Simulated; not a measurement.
# Magnetic state of Ni3Pt from several starts, part 2 of 2

Aim: find out whether Ni3Pt carries moments, and which collinear order costs least.

Plane-wave spin-polarised DFT; first run at PBEsol; each input names its own settings.

So far. Step 2 (Run 1 (ferro +++)): The run ends ferromagnetic, with moments up to 0.685 μB. Step 4 (Run 3 (antiferro q=(1/2,1/2,1/2) +−+−+−)): The run ends ferromagnetic, with moments up to 0.685 μB; some typed moments turned over.

## (5) Order 4, typed as antiferro q=(0,0,1/2) +−+−+−

Level of this step: PBEsol; plane-wave spin-polarised DFT, collinear, default PAW files, self-consistent single point.

This order needs a doubled cell of 8 atoms.

This run holds the same structure in another cell (a 7.249 → 3.625 Å, b 5.126 → 3.625 Å, c 5.126 → 7.249 Å, α 60.0 → 90.0°, β 45.0 → 90.0°, γ 45.0 → 90.0°).

Contents of input.yaml:

```yaml
crystal:
  lattice:
    - [3.62456679, 0.0, 0.0]
    - [0.0, 3.62456679, 0.0]
    - [0.0, 0.0, 7.24913358]
  atoms:
    - { symbol: Ni, position: [0.5, 0.0, 0.25], spin: 1.0 }
    - { symbol: Ni, position: [0.5, 0.0, 0.75], spin: -1.0 }
    - { symbol: Ni, position: [0.0, 0.5, 0.25], spin: 1.0 }
    - { symbol: Ni, position: [0.0, 0.5, 0.75], spin: -1.0 }
    - { symbol: Ni, position: [0.5, 0.5, 0.0], spin: 1.0 }
    - { symbol: Ni, position: [0.5, 0.5, 0.5], spin: -1.0 }
    - { symbol: Pt, position: [0.0, 0.0, 0.0] }
    - { symbol: Pt, position: [0.0, 0.0, 0.5] }
magnetization:
  spin_polarized: true
kpoints:
  mp_grid: { grid: [10, 10, 5] }
hamiltonian:
  xc: pbesol
scf:
  occupations: { method: fermi_dirac, width: 0.1 }
checkpoint:
  write: ground.run
  compress: false
  write_wavefunctions: false
  write_every: 100000
```

Command:

```bash
$ dft run input.yaml --threads 4 --pin off --max-ram 8192MiB --backend cpu --events-out ev --progress --plain --runs-dir out
```

Numbers of over 12 decimals in the logs are rounded to 6 here.

The program printed:

```text
Engine: dft, aarch64-unknown-linux-gnu
Pseudopotentials: kind: paw
Pseudopotential: Ni, paw, valence charge 18, recommended cutoff 420 eV (normal), Ni.paw
Pseudopotential: Pt, paw, valence charge 18, recommended cutoff 420 eV (normal), Pt.paw
Functional definition: PBEsol
  exchange = pbesol_x
  correlation = pbesol_c
Crystal: 8 atoms, lattice volume = 95.235 Å³
Basis set: ecut = 420 eV, 1841 PW (Γ)
[...]
Error: SIGTERM received: cancelled ahead of the end of the searches for a lower state and the checks behind the self-consistent cycle: the result that stood is reported, with what was made of it, and may lie above the state on which the run would have ended. A resume of <dir> goes on from the state saved last, or from a result that was left at `state.next`, and makes the searches and checks that nothing else bars: give the resume the same folder of runs
Name the folder of runs with --runs-dir
[key lines of the parts left out:]
SCF converged after 2 iterations
Magnetization: -4.5539 μB (69.7231 up, 74.2769 down)
Free energy (F): -59598.178488 eV
Fermi energy:    19.707022 eV
```

Run time: 6.4 min. Hardware: 4 threads of Arm Neoverse V1, shared host; peak memory 3.5 GiB.

The run was cut off at its time limit.

The program's message: “Error: SIGTERM received: cancelled ahead of the end of the searches for a lower state and the checks behind the self-consistent cycle: the result that stood is reported, with what was made of it, and …”

## (6) Start 5: ferri ++−

input.yaml, the sections that differ from step 5:

```yaml
crystal:
  lattice:
    - [3.62456679, 0.0, 0.0]
    - [0.0, 3.62456679, 0.0]
    - [0.0, 0.0, 3.62456679]
  atoms:
    - { symbol: Ni, position: [0.5, 0.0, 0.5], spin: 1.0 }
    - { symbol: Ni, position: [0.0, 0.5, 0.5], spin: 1.0 }
    - { symbol: Ni, position: [0.5, 0.5, 0.0], spin: -1.0 }
    - { symbol: Pt, position: [0.0, 0.0, 0.0] }
kpoints:
  mp_grid: { grid: [10, 10, 10] }
# magnetization, hamiltonian, scf, checkpoint: as in step 5
```

The program printed:

```text
[...]
Crystal: 4 atoms, lattice volume = 47.618 Å³
Basis set: ecut = 420 eV, 925 PW (Γ)
Bands: 45, of which v1, the nominal top of the filled ones, is band 36 counted from 1 (35 counted from 0)
Symmetry: 16 space group operations
[...]
k-points: 126 of 1000
[...]
Starting moments: Σ|m| = 3 μB on 3 of 4 sites
[...]
Absolute magnetization: 2.5006 μB (∫|ρ↑−ρ↓|, with the PAW one-centre terms)
[...]
Per-site moments (μB) at R_I (Å): [(0.685448, 1.057219), (0.685448, 1.057219), (0.685464, 1.057219), (0.312988, 1.057219)]
Free energy (F): -29799.089244 eV
[...]
Internal energy: -29798.877151 eV  (E = F + TS)
E sigma→0 (E₀):  -29798.983197 eV
Entropy (-TS):   -0.212093 eV (-53.023 meV/atom)
Fermi energy:    19.707016 eV
[...]
[key lines of the parts left out:]
SCF converged after 15 iterations
Magnetization: 2.2769 μB (37.1385 up, 34.8615 down)
```

Wall time 17 s (4 threads); peak memory 0.72 GiB.

The run ends ferromagnetic, with moments up to 0.685 μB; some typed moments turned over.

## (7) Start 6: antiferro q=(0,1/2,1/2) +−+−+−

This order needs a doubled cell of 8 atoms.

input.yaml, the sections that differ from step 6:

```yaml
crystal:
  lattice:
    - [3.62456679, 0.0, 0.0]
    - [0.0, 7.24913358, 0.0]
    - [0.0, 3.62456679, 3.62456679]
  atoms:
    - { symbol: Ni, position: [0.5, 0.75, 0.5], spin: 1.0 }
    - { symbol: Ni, position: [0.5, 0.25, 0.5], spin: -1.0 }
    - { symbol: Ni, position: [0.0, 0.0, 0.5], spin: 1.0 }
    - { symbol: Ni, position: [0.0, 0.5, 0.5], spin: -1.0 }
    - { symbol: Ni, position: [0.5, 0.25, 0.0], spin: 1.0 }
    - { symbol: Ni, position: [0.5, 0.75, 0.0], spin: -1.0 }
    - { symbol: Pt, position: [0.0, 0.0, 0.0] }
    - { symbol: Pt, position: [0.0, 0.5, 0.0] }
kpoints:
  mp_grid: { grid: [10, 5, 10] }
# magnetization, hamiltonian, scf, checkpoint: as in step 6
```

The program printed:

```text
Engine: dft, aarch64-unknown-linux-gnu
Pseudopotentials: kind: paw
Pseudopotential: Ni, paw, valence charge 18, recommended cutoff 420 eV (normal), Ni.paw
Pseudopotential: Pt, paw, valence charge 18, recommended cutoff 420 eV (normal), Pt.paw
Functional definition: PBEsol
  exchange = pbesol_x
  correlation = pbesol_c
Crystal: 8 atoms, lattice volume = 95.235 Å³
Basis set: ecut = 420 eV, 1877 PW (Γ)
[...]
Error: SIGTERM received: cancelled ahead of the end of the searches for a lower state and the checks behind the self-consistent cycle: the result that stood is reported, with what was made of it, and may lie above the state on which the run would have ended. A resume of <dir> goes on from the state saved last, or from a result that was left at `state.next`, and makes the searches and checks that nothing else bars: give the resume the same folder of runs
Name the folder of runs with --runs-dir
[key lines of the parts left out:]
SCF converged after 17 iterations
Magnetization: 0.0000 μB (72.0000 up, 72.0000 down)
Free energy (F): -59598.053084 eV
Fermi energy:    19.628396 eV
```

Elapsed: 6.4 min, on 4 threads; peak memory 5.7 GiB.

The run was cut off at its time limit.

The program's message: “Error: SIGTERM received: cancelled ahead of the end of the searches for a lower state and the checks behind the self-consistent cycle: the result that stood is reported, with what was made of it, and …”

## (8) Energies of the orders

Lowest of the starts tried; no proof of the ground state; «order kept» is no where a typed moment turned over or fell under 0.15 μB. Ranking, by row:

```
                     typed order    final state  order kept  energy over the lowest (meV an atom)  energy (meV a magnetic atom)  largest moment (μB)  net moment (μB a cell)  atoms
antiferro q=(1/2,1/2,1/2) +-+-+-  ferromagnetic          no                                     0                             0                0.685                  -4.554      8
                       ferro +++  ferromagnetic         yes                                     0                         0.001                0.685                   2.277      4
                       ferri ++-  ferromagnetic          no                                     0                         0.001                0.685                   2.277      4
```

## (9) Results

* lowest state found: ferromagnetic (typed antiferro q=(1/2,1/2,1/2) +−+−+−)
* largest site moment in that state: 0.685 μB
* net moment a cell in that state: -4.55 μB

In words: Of the runs that finished, the ferromagnetic state from the start «antiferro q=(1/2,1/2,1/2) +−+−+−» lies lowest, with moments up to 0.685 μB. 2 of 3 starts lost or turned typed moments, so their energies belong to the state reached, not the one typed. Not in the ranking, since the run did not finish: «antiferro q=(0,0,1/2) +−−++−», «antiferro q=(0,0,1/2) +−+−+−» and «antiferro q=(0,1/2,1/2) +−+−+−».

What this leaves open: Only free energies at a smearing of 0.1 eV are compared; with states at the Fermi level the differences shift at zero width. Only 1 distinct end states were reached, which is no proof of the ground state: further patterns and wavevectors are not in the ranking. The cell is a computed entry of a database, at its computed volume; whether it is the phase that this substance takes at low temperature was not checked, so the results belong to this structure alone. The self-consistent state leaves out spin–orbit coupling, though moments sit on 4d or 5d atoms.

[Logs and program files are shortened in this print: banners, set-up blocks, solver, clock and traceback lines can be left out without a mark of their own.]

[Logs are printed without paths, hosts, clocks, repeated set-up lines and the standing remarks that a program may print on its own settings, such as how far it seeks lower states.]

[Hosts, paths, dates, database ids (printed as entryN), source tags and the programs' standing remarks are cut or masked in the printed files.]

[Where a cell is said to come from a database of computed structures, the database is the Materials Project.]
